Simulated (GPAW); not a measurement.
A computed S K-edge spectrum of one site in a crystal of S and V, with its zero at a photon energy of about 2456.2 eV (LDA puts this hole about 9 eV below PBE, itself good to a few eV). Method: GPAW, LDA, excited-electron core hole (neutral cell) in a small cell, dipole transitions, broadening that rises with energy.

Energy from the lowest empty level; intensity scaled to a mean of 1 over the first 20 eV:

```
E (eV)  intensity
  -2.0       0.00
  -1.5       0.00
  -1.0       0.00
  -0.5       0.09
   0.0       0.71
   0.5       1.68
   1.0       1.21
   1.5       0.56
   2.0       1.31
   2.5       2.21
   3.0       1.61
   3.5       0.49
   4.0       0.06
   4.5       0.01
   5.0       0.03
   5.5       0.13
   6.0       0.32
   6.5       0.57
   7.0       0.86
   7.5       1.14
   8.0       1.36
   8.5       1.47
   9.0       1.49
   9.5       1.45
  10.0       1.42
  10.5       1.41
  11.0       1.43
  11.5       1.41
  12.0       1.33
  12.5       1.18
  13.0       1.04
  13.5       0.92
  14.0       0.83
  14.5       0.77
  15.0       0.75
  15.5       0.77
  16.0       0.81
  16.5       0.87
  17.0       0.93
  17.5       0.99
  18.0       1.02
  18.5       1.03
  19.0       1.04
  19.5       1.07
  20.0       1.11
  20.5       1.14
  21.0       1.16
  21.5       1.15
  22.0       1.12
  22.5       1.08
  23.0       1.02
  23.5       0.97
  24.0       0.90
  24.5       0.85
  25.0       0.80
  25.5       0.76
  26.0       0.74
  26.5       0.74
  27.0       0.74
  27.5       0.76
  28.0       0.77
  28.5       0.77
  29.0       0.78
  29.5       0.77
  30.0       0.78
  30.5       0.79
  31.0       0.81
  31.5       0.84
  32.0       0.88
```

**Question.** Which coordination does this site have?

A K edge sees empty p states; the first features are S p mixed into the empty d states of the V neighbours, and the broad ones above probably into the cations' higher empty bands. It is atom 3 of VS2 (P-3m1), with 3 V at 2.36 Å (pyramidal, site symmetry 3m). Its main maxima below 24 eV lie at 0.6 eV (1.72), 2.5 eV (2.21), 8.9 eV (1.49) and 21.1 eV (1.16). A near-edge spectrum doesn't fix the structure by itself; it is matched against candidates. The hole lies in one spin channel, while the script sums the empty states of both and takes the lower zero; where the two channels are split, this blurs and shifts the curve. The unit cell's mesh shows no gap over 0.35 eV. That is right for a metallic compound; for a small-gap or correlated insulator it would be the fault of the functional or of the assumed magnetic order, and the hole would be screened too well. The starting moments shrank to 0.00 μB or less, so this is hardly a magnetic state. The mesh is coarse (0.31 Å⁻¹ between points), so small maxima may be mesh ripples. Lifetime broadening is put in by hand, and intensities beyond about 20 eV depend on it and on the partial waves. The structure is a computed Materials Project entry and may be a hypothetical form.

Measured cost of the runs behind these results (GPAW, LDA, spin-polarised, VS2, cutoff 430 eV), all on 4 MPI ranks of Intel Xeon Platinum 8175M at 2.50GHz (Skylake/Cascade Lake), shared host:

| run | atoms | k-mesh | spectrum's k-mesh | empty bands | core hole | wall time |
| --- | --- | --- | --- | --- | --- | --- |
| SCF | 6 | 4×4×4 | – | – | – | 70 s |
| core-level spectrum | 12 | 3×3×3 | 4×4×4 | 153 | XCH | 9.7 min |

[Banner, clock and machine lines of the logs are left out without a mark of their own.]

[Logs are printed without paths, hosts, clocks, repeated set-up lines and the standing remarks that a program may print on its own settings, such as how far it seeks lower states.]

[Hosts, paths, dates, database ids (printed as entryN), source tags and the programs' standing remarks are cut or masked in the printed files.]

[Lists of maxima count a maximum above −3 eV only where it reaches 4 % of the highest in the window and stands out from its surroundings by 2 % of it (1.5 % where it reaches 55 %); shoulders and weaker maxima are passed over, and of the rest the first, up to two pre-edge ones and the few strongest are named.]
